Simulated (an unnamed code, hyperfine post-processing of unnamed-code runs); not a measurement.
# LiMnP2O7: isotropic lines and sites in a paramagnetic 7Li spectrum

Calculated values: DFT, PBEsol+U, plane-wave PAW, default files (PAW set soft_2), collinear spin, scalar-relativistic (unnamed code), contact and point-dipole shifts scaled to 340 K with Θ = 0 K (a pure Curie law); spin-only moments, above the ordering temperature.

```
Mn P O Li
1.0
     9.18409    0.00000    0.00000
    -1.01102    5.20736    0.00000
    -1.00680   -1.17251    5.07587
Mn P O Li
2 4 14 2
Direct
  0.00006 0.87089 0.12904
  0.50006 0.87089 0.12904
  0.20443 0.73677 0.66223
  0.70443 0.73677 0.66223
  0.29558 0.33783 0.26337
  0.79558 0.33783 0.26337
  0.13462 0.87387 0.45506
  0.63462 0.87387 0.45506
  0.36527 0.54517 0.12617
  0.86527 0.54517 0.12617
  0.35828 0.92380 0.82409
  0.85828 0.92380 0.82409
  0.14178 0.17578 0.07627
  0.64178 0.17578 0.07627
  0.40367 0.17575 0.36253
  0.90367 0.17575 0.36253
  0.09632 0.63742 0.82441
  0.59632 0.63742 0.82441
  0.24991 0.47712 0.52281
  0.74991 0.47712 0.52281
  0.50008 0.25075 0.74887
  0.00008 0.25075 0.74887
```

7Li MAS at 9.4 T (155.6 MHz), 20 kHz, 340 K; contact and dipolar shift alone, no orbital or quadrupolar part; lines under 1.5 % of the strongest are left out. Lines of the NMR spectrum (strongest = 100):

```
position (ppm)  intensity
        -658.7        4.3
        -530.1         12
        -401.5         22
        -273.0         36
        -144.4         23
         -15.8         37
         112.8         26
         241.3         29
         369.9         57
         498.5        100
         627.0         66
         755.6         15
         884.2        3.3
```

Q: Find the isotropic shifts among the lines and assign them to the Li sites.

Sidebands are spaced by 129 ppm (the spinning rate over the resonance of 155.6 MHz). An isotropic line need not be the tallest: it is the area-weighted centre of its own family of sidebands, and the one that stays put when the rate is changed. Isotropic shifts: 241 ppm for atom 21 and the 1 atom equivalent to it (3 Mn through links of 99° (2) and 111° (2)), reduced anisotropy -838 ppm.

Run time: 1.8 min on 4 threads of Arm Neoverse V1, shared host (unnamed code, SCF and fields at the nuclei, PBEsol+U, spin-polarised, LiMnP2O7, 22 atoms, k-mesh 3×5×5, cutoff 420 eV).

[Logs are printed without paths, hosts, clocks, repeated set-up lines and the standing remarks that a program may print on its own settings, such as how far it seeks lower states.]

[Hosts, paths, dates, database ids (printed as entryN), source tags and the programs' standing remarks are cut or masked in the printed files.]
